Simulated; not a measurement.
# Charge state −1 of K_Li in LiF (Fm-3m), part 2 of 2

How does the lattice of LiF (Fm-3m) respond to K_Li at charge −1, and which states lie at the filling edge? The model is a cell of 54 host atoms with 1 Li taken out and 1 K put in.

Plane-wave PAW DFT, PBEsol; relaxation and single points of a defect supercell at fixed charge in a uniform background.

So far: Set-up; Geometry, PBEsol.

## (3) Single point

Level of this step: plane-wave PAW DFT, PBEsol; single point of a charged defect supercell on the structure relaxed with PBEsol; PAW set soft_1.

The relaxed structure is kept and the sampling changed to a 2×2×2 shifted mesh. This run also reports how far each state near the gap is spread, and the spin density at the nuclei.

The sampling is now a 2×2×2 shifted mesh.

File qm1_M1.point/input.yaml:

```yaml
crystal:
  checkpoint: "../qm1_M1.relax.run"
  host: checkpoint
total_charge: -1
basis:
  ecutwfc: 420
  xc_grid: 2
hamiltonian:
  xc: pbesol
  pseudopotentials: { kind: paw, paw: { folder: soft_1 }, xc_functional: pbe }
kpoints:
  mp_grid: { grid: [2, 2, 2], shift: [0.5, 0.5, 0.5] }
magnetization:
  spin_polarized: true
  initial_magnetization: 1
  spin_locking: { lock_magnetization: hard }
scf:
  occupations: { method: fermi_dirac, width: 0.01 }
  max_iter: 60
output:
  forces: true
  eigenvalues: true
  charged_corrections:
    epsilon: 2.09
    static_epsilon: 9.46
    defect_position: [0.666667, 0.666667, 0.333333]
  eigenstates: { localisation: true }
  populations: true
  efg: {}
  band_densities: [{ bands: [v1, v1] }, { bands: [c1, c1] }]
  write_density: true
  write_potential: true
  volumetric_format: npy
  elf: true
checkpoint:
  read: "../qm1_M1.relax.run"
  write: "../qm1_M1.point.run"
  compress: false
  write_wavefunctions: false
  write_every: 100000
```

Run with:

```bash
dft run input.yaml --threads 4 --pin off --max-ram 7536MiB --backend cpu --events-out ev --progress --plain --runs-dir out
```

Numbers of over 12 decimals in the logs are rounded to 6 here.

The log of the run:

```text
[...]
crystal.checkpoint: the structure is that of <dir>, a `relax` run, at its step 5: its result, under pbesol at a charge of -1 e; 54 atoms read, 0 with a starting moment; crystal.structure_sha256 for this input is
[...]
Crystal: 54 atoms, lattice volume = 434.138 Å³
Basis set: ecut = 420 eV, 8441 PW (Γ), exchange–correlation on 120×120×120 points (8 copies of the dense FFT grid, shifted against one another)
Bands: 193, of which v1, the nominal top of the filled ones, is band 139 counted from 1 (138 counted from 0)
Symmetry: 1 space group operations
[...]
k-points: 4 of 8 (time reversal used)
[...]
Stability of the state it starts from, as read at its close in the collinear treatment: not read negative (Ritz values of 1 − χ₀K, real part plus size of imaginary part, from 1.1 to 1.2, by its mixing steps under no symmetry); [...]
Starting moments: Σ|m| = 1 μB on 54 of 54 sites; this step starts from the density that it was given
[...]
iter 1 solved again at ethr=2.29e-6 eV; its pass at ethr=3.10e-3 eV (dr2=6.34e-3 eV) is discarded
[...]
SCF iter   8: F=-28476.118124 eV  HF=-28476.118124 eV  |F-HF|=2.76e-10  |Δ(HF+E_count)|=  9.75e-10  Δρ=2.56e-7 (↑2.54e-7 ↓2.56e-7)  dr2=8.17e-10  dr2_m=1.29e-11  M=1.000 μB ∫|m|=1.022 μB  ethr=7.19e-12  ⟨swp⟩=6.0  Hψ=5998  notcnv=0
SCF 1 converged in 8 iterations: F = -28476.118124 eV  dr2 = 8.17e-10
[...]
SCF converged after 8 iterations
[...]
Magnetization: 1.0000 μB (139.0000 up, 138.0000 down)
Absolute magnetization: 1.0235 μB (∫|ρ↑−ρ↓|, with the PAW one-centre terms)
[...]
Per-site moments (μB) at R_I (Å): [(0.00265393, 0.735816), (0.00305486, 0.806307), (0.00593931, 0.823436), [... 51 left out ...]
Free energy (F): -28476.118124 eV
[...]
Internal energy: -28476.118124 eV  (E = F + TS)
E sigma→0 (E₀):  -28476.118124 eV
Fermi energy:    10.912255 (↑ 11.281045, ↓ 6.151409) eV
[...]
--- Forces (eV/Å), atoms counted from 1 ---
  atom   1  Li     0.00285507     0.00310846    -0.01550273
  atom   2  F     -0.00886136    -0.00925857     0.00649758
  [... 18 atoms left out ...]
  atom  21  Li    -0.01546060     0.01559520     0.00008957
  [... 6 atoms left out ...]
  atom  28  F      0.01842241     0.01772532    -0.05675088
  [... 3 atoms left out ...]
  atom  32  F      0.02047557    -0.05662076     0.01800563
  [... 1 atom left out ...]
  atom  34  F      0.05666420    -0.02061807    -0.01808864
  atom  35  Li    -0.01516639     0.00017161     0.01539551
  [... 8 atoms left out ...]
  atom  44  F     -0.05689753     0.02049398     0.01833131
  [... 1 atom left out ...]
  atom  46  F     -0.02068350     0.05692502    -0.01762651
  [... 3 atoms left out ...]
  atom  50  F     -0.01814046    -0.01804121     0.05642722
  atom  51  K     -0.00014497    -0.00023965     0.00029747
  [... 1 atom left out ...]
  atom  53  Li    -0.01093457    -0.01120485     0.00318406
  [... 1 atom left out ...]
  max |Σ_I F_I| component: 2.35e-7 eV/Å
--- PAW observables at the nuclei: V_zz in 10²¹ V/m², potentials from the cell's mean, atoms counted from 1 ---
  [... 40 lines on atoms farther from the defect left out ...]
  atom  21  Li V_zz =    +0.070483   η = 0.8937   by run symmetry: allowed
            electrostatic potential = -167.062872 V   contact ρ = 93.097492 e/Å³   contact ρ_s (e/Å³): all electrons +0.144175, valence +0.142903
  [... 12 lines on atoms farther from the defect left out ...]
  atom  28  F  V_zz =    -2.959646   η = 0.0065   by run symmetry: allowed
[...]
atom  32  F  V_zz =    -2.959890   η = 0.0062   by run symmetry: allowed
[...]
atom  34  F  V_zz =    -2.960117   η = 0.0062   by run symmetry: allowed
[...]
atom  35  Li V_zz =    +0.070554   η = 0.9050   by run symmetry: allowed
[...]
atom  44  F  V_zz =    -2.959687   η = 0.0063   by run symmetry: allowed
[...]
atom  46  F  V_zz =    -2.960003   η = 0.0062   by run symmetry: allowed
[...]
atom  50  F  V_zz =    -2.959626   η = 0.0065   by run symmetry: allowed
[...]
atom  51  K  V_zz =    -0.030197   η = 0.8388   by run symmetry: allowed
[...]
atom  53  Li V_zz =    +0.072838   η = 0.9104   by run symmetry: allowed
[...]
--- Charged-cell corrections in eV (Makov–Payne, q = -1.000 e, ε = 2.090 of the electrons, 9.460 with the ions) ---
[...]
E_corr1          = +1.314032  (monopole, q²α_M/2εL)
  F Makov-Payne    = n/a  (the rows are of the electrons' constant alone; dft place-levels tells what screens the charge)
[...]
--- Band table (eV; the first three rows and the last of 8) ---
[...]
[... further k-points left out ...]
--- Löwdin populations: 54 sites ---
  site symbol       q [e]    m [muB]
     0     Li      2.2375     0.0165
     1      F      7.7298     0.0076
  [... 18 atoms left out ...]
    20     Li      2.2449     0.0286
  [... 6 atoms left out ...]
    27      F      7.7365     0.0101
  [... 3 atoms left out ...]
    31      F      7.7365     0.0101
  [... 1 atom left out ...]
    33      F      7.7365     0.0101
    34     Li      2.2446     0.0283
  [... 8 atoms left out ...]
    43      F      7.7365     0.0101
  [... 1 atom left out ...]
    45      F      7.7365     0.0101
  [... 3 atoms left out ...]
    49      F      7.7365     0.0101
    50      K      8.2457     0.0877
  [... 1 atom left out ...]
    52     Li      2.2469     0.0307
  [... 1 atom left out ...]
  spilling = 0.006185 (of n_electrons = 277.000000)
--- Band densities, each state counted as filled ---
  window                                       electrons  max residual (eV)  cut levels
  bands: [v1, v1]                    1.000000 + 1.000000             1.9e-4           0
  bands: [c1, c1]                    1.000000 + 1.000000             2.1e-4           0
```

The job ended after 66 s (4 threads of Arm Neoverse V1, shared host; peak memory 2 GiB).

Under PBEsol at a 2×2×2 shifted mesh the largest force component on this structure is 0.06 eV/Å.

States next to the filling edge at the first k-point, on the run's own zero (eigenstates.tsv). The participation number counts the atoms that a state is spread over, of 54; bands count from 0.

```csv
spin,band,energy (eV),occupation,participation,largest share on,share
down,132,1.389,1.00,17.3,F28,0.09
down,133,1.401,1.00,14.0,F28,0.10
down,134,1.427,1.00,18.6,F50,0.09
down,135,1.428,1.00,18.6,F34,0.09
down,136,1.556,1.00,11.7,F34,0.15
down,137,1.558,1.00,11.7,F50,0.17
down,138,10.730,0.00,53.0,K51,0.02
down,139,11.731,0.00,50.4,F6,0.04
down,140,11.974,0.00,42.8,K51,0.04
down,141,12.174,0.00,46.9,K51,0.03
down,142,12.342,0.00,43.2,F16,0.03
up,133,1.385,1.00,14.1,F28,0.10
up,134,1.414,1.00,18.6,F50,0.09
up,135,1.415,1.00,18.6,F34,0.09
up,136,1.542,1.00,11.8,F34,0.14
up,137,1.543,1.00,11.9,F50,0.17
up,138,10.586,1.00,52.1,K51,0.03
up,139,11.591,0.00,49.4,F6,0.04
up,140,11.823,0.00,42.2,K51,0.04
up,141,12.054,0.00,46.7,K51,0.04
up,142,12.207,0.00,43.5,K51,0.06
up,143,12.243,0.00,43.7,F8,0.03
```

Valence electrons by atom (Löwdin), nearest atoms first, with the excess over far atoms of the same element, which can also hold differences between inequivalent host sites (the log counts sites from 0):

```
atom  distance from the centre (Å)  electrons  excess
 K51                          0.01      8.246       -
 F34                          2.27      7.737   0.007
 F28                          2.27      7.737   0.007
 F46                          2.27      7.737   0.007
 F32                          2.28      7.737   0.007
 F50                          2.28      7.737   0.007
 F44                          2.28      7.737   0.007
Li35                          2.90      2.245   0.004
```

The atoms' spheres hold 0.25 of the 1 μB, none over 0.01 μB.

Contact couplings A = (2/3) μ0 ge μB gN μN ρs / (2S h), for each element's most abundant magnetic isotope:

```
atom  isotope  distance from the centre (Å)  contact spin density (e/Å³)  A (MHz)
 F52      19F                          3.46                         1.03    641.4
 F26      19F                          3.47                         1.03    641.2
 F50      19F                          2.28                         1.01    630.5
 F32      19F                          2.28                         1.01    630.4
 F34      19F                          2.27                         1.01    630.4
 F28      19F                          2.27                         1.01    630.3
 F44      19F                          2.28                         1.01    630.3
 F46      19F                          2.27                         1.01    630.2
 F16      19F                          3.46                        0.924    576.1
  F8      19F                          3.47                        0.924    576.0
```

Spin density in the ac plane at fractional y = 0.667, through the centre, with atoms of Li and K within 0.45 Å of it.

Values in units of 1e-3 e/Å³, 13 rows by 16 columns, each cell a mean:
```
3.7 1.5 2.0 2.3 1.9 2.3 1.6 2.6 2.6 1.9 2.6 2.7 2.3 3.3 3.2 1.9
1.9 1.7 2.1 2.1 2.3 2.3 2.3 2.7 2.7 2.3 2.0 1.8 2.2 2.6 2.4 2.3
2.4 2.2 2.2 2.0 1.8 2.1 2.4 2.5 2.6 2.1 1.9 2.2 2.4 2.8 2.6 2.3
1.8 2.1 2.3 1.8 2.0 2.8 2.3 3.2 3.2 1.7 3.2 1.8 2.2 2.7 2.2 1.8
3.4 1.6 2.4 2.3 1.9 3.7 2.9 5.2 5.3 4.5 3.8 2.9 2.1 2.7 2.5 2.0
2.1 2.3 2.6 2.4 2.9 4.0 5.6 6.9 6.3 6.1 6.5 5.6 4.8 3.5 2.6 2.5
2.7 2.7 2.7 2.6 3.0 4.7 6.3 6.4 4.5 2.8 4.0 6.2 6.8 5.7 3.8 2.7
1.7 2.1 2.3 2.0 1.7 3.2 6.1 6.0 2.5 1.4 3.5 2.0 4.8 7.0 5.5 2.1
5.2 1.6 2.1 1.9 2.2 5.0 4.1 7.1 4.3 1.9 9.3 7.2 1.5 5.7 6.8 3.3
2.5 1.5 2.2 2.3 1.9 1.7 2.7 6.4 6.6 3.5 2.3 4.0 0.8 3.7 6.4 5.3
4.1 2.8 2.6 2.7 2.7 2.7 2.9 4.5 6.2 6.7 5.4 3.1 2.8 5.0 6.5 5.9
3.8 2.7 2.4 2.6 2.2 2.3 2.6 2.8 4.0 5.2 6.2 6.6 6.0 6.6 6.9 5.2
3.1 1.9 2.4 2.3 1.7 3.4 1.8 2.7 2.7 1.8 3.7 3.5 5.2 5.5 4.9 2.8
```
Columns run along a (8.5 Å), rows up along c (8.5 Å). Atoms in or near the plane, at fractional coordinates: Li at (0.01, 0.99), Li at (0.01, 0.33), Li at (0.00, 0.67), Li at (0.33, 0.00), Li at (0.33, 0.33), Li at (0.33, 0.67), Li at (0.67, 0.99), K at (0.67, 0.33), Li at (0.67, 0.67).

ELF in the ac plane at fractional y = 0.667, through the centre, with atoms of Li and K within 0.45 Å of it. It is the smooth field of the valence electrons, not physical close to the nuclei.

Ten even steps from '_' (0.02) to '@' (0.96), each cell a mean:
```
@@##__________==%%**__________++@@**__________--
::::____....____....____....____::::____....____
________..::..__________..::..__________..::..__
__________....____________....____________....__
____....____________....____________....________
____....____________....____________......______
==__________::##==__________..##++__________..**
@@--________::%%@@--________..%%@@==________..%%
@@**__________==%%++__________--%%++__________==
....____....____________________________....____
________..::..__________________________..::..__
__________....____________________________....__
____....__________________--++==::______________
____....________________::**%%%%##--____________
==__________::**--______::##%%%%%%%%==________++
@@++________::@@@@--____..**%%##**%%##::______##
%%##__________++%%++______::##%%##%%%%==______--
..::____....____::..________--##%%%%%%++________
________..::..________________--**####--________
__________....____________________..::__________
____....____________....________________________
____....____________....________________________
--__________..++--__________..==::____________==
@@==________..%%@@--________..@@@@--________..%%
```
Columns run along a (8.5 Å), rows up along c (8.5 Å). Atoms in or near the plane, at fractional coordinates: Li at (0.01, 0.99), Li at (0.01, 0.33), Li at (0.00, 0.67), Li at (0.33, 0.00), Li at (0.33, 0.33), Li at (0.33, 0.67), Li at (0.67, 0.99), K at (0.67, 0.33), Li at (0.67, 0.67).

Electrostatic potential energy in the ac plane at fractional y = 0.667, through the centre, with atoms of Li and K within 0.45 Å of it. With pseudopotentials it is smooth inside the atoms' cores, unlike the true potential.

Values in eV, 13 rows by 16 columns, each cell a mean:
```
-23 -10   6   7   0 -17 -14   4   8   4 -15 -20   0   8   7  -5
  4   3   6   8   7   6   4   6   8   8   6   3   5   8   8   7
  7   8   7   6   4   6   8   8   7   4   4   7   8   7   6   5
-11   4   7   3 -16 -18   1   8   7  -5 -21  -8   6   7   1 -17
-27  -7   7   7  -7 -25 -12   5   8   2 -19 -22   0   7   5 -14
 -1   1   7   8   7   2   1   5   7   7   4   0   4   8   8   6
  7   7   8   7   7   7   8   7   5   3   4   6   7   8   7   7
 -4   6   7   4  -7  -5   5   7   2 -18 -23  -9   5   7   3  -8
-28  -7   6   5 -15 -29  -9   6   4 -18 -33 -31  -9   6   4 -17
 -9  -5   6   7   3  -8  -6   5   7   2 -16 -26 -13   5   7   3
  7   7   7   8   7   7   7   7   8   7   5   2   3   6   7   8
  5   8   8   6   0   2   7   8   7   3   2   6   7   7   5   1
-20   0   7   5 -14 -25  -6   7   7  -6 -24 -11   5   8   2 -18
```
Columns run along a (8.5 Å; values clipped at the 3rd and 97th percentile), rows up along c (8.5 Å). Atoms in or near the plane, at fractional coordinates: Li at (0.01, 0.99), Li at (0.01, 0.33), Li at (0.00, 0.67), Li at (0.33, 0.00), Li at (0.33, 0.33), Li at (0.33, 0.67), Li at (0.67, 0.99), K at (0.67, 0.33), Li at (0.67, 0.67).

From the caveats of place-levels on the PBEsol run of this state at a 2×2×2 shifted mesh, each cut to its opening words:

- charge −1 (1 μB): it parts from the run at its places by a charge that spreads by about 2.2 Å along one vector (1.2 Å or more is wide), by its potential at epsilon 2.09, taken [...]
- charge −1 (1 μB): a band-filling correction moves a carrier to the host's band edge, which changes its energy by -0.777 eV
- charge −1 (1 μB): its alignment with the host at atomic sites is doubtful: the cell is too small to show whether the defect's potential has decayed: take a larger one
- charge −1 (1 μB): its moments are held at its close (magnetization.spin_locking), by a field of 0.182 eV a Bohr magneton, and its energy and levels are of the state that this [...]

## (4) Outcome

- charge: −1
- total moment: 1.00 μB, locked in the input
- energy gained in the first finished relaxation of this state as set up: 4.37 eV, from the randomly displaced start
- largest displacement from the ideal sites: 0.27 Å
- neighbours of K51: F 2.28, F 2.28, F 2.28, F 2.28, F 2.28, F 2.28 Å
- move of K51 off its site: 0.00 Å
- states at the filling edge: highest filled above lowest empty

At charge −1 the cell relaxes by 4.37 eV from its start (a figure that depends in part on that start) in its first finished relaxation; after the last one (PBEsol) atoms stand up to 0.27 Å from the ideal sites. place-levels (PBEsol) holds charge −1 at 1 μB, and puts (0/−1) at 9.13 eV (with band filling) above the valence top, with a gap of 9.06 eV. The energy fell by 4.373 eV from the randomly displaced start; against the sites as typed, F34 ends farthest off, by 0.27 Å, once the mean shift is taken out. Against a neutral run at the same places, place-levels reads the difference in charge as wide (2.25 Å where it is widest against the cell, wide from 1.20 Å); the carrier so read can be that of either run. Under PBEsol at a 2×2×2 shifted mesh, the highest filled level lies above the lowest empty one, over k-points or spin channels, under a smearing of 0.01 eV. Under PBEsol at a 2×2×2 shifted mesh, the place-levels run that reads this state adds a band-filling term of -0.78 eV, which it does where it finds carriers beyond a band edge of the host. Under PBEsol the spin or a carrier reads as spread out; as far as it is, those hyperfine couplings shrink as the cell grows and aren't those of a centre alone. Limits: the images are only 8.5 Å apart; PBEsol makes the gap too small and tends to spread out bound carriers.

[Logs are printed without paths, hosts, clocks, repeated set-up lines and the standing remarks that a program may print on its own settings, such as how far it seeks lower states.]

[Hosts, paths, dates, database ids (printed as entryN), source tags and the programs' standing remarks are cut or masked in the printed files.]

[A defect's name tells the site on which it was built; relaxed atoms can leave that site.]

[For some hosts the program warned that the k-mesh of the response run may be too coarse for force constants and the static dielectric constant; such warnings are not shown here.]
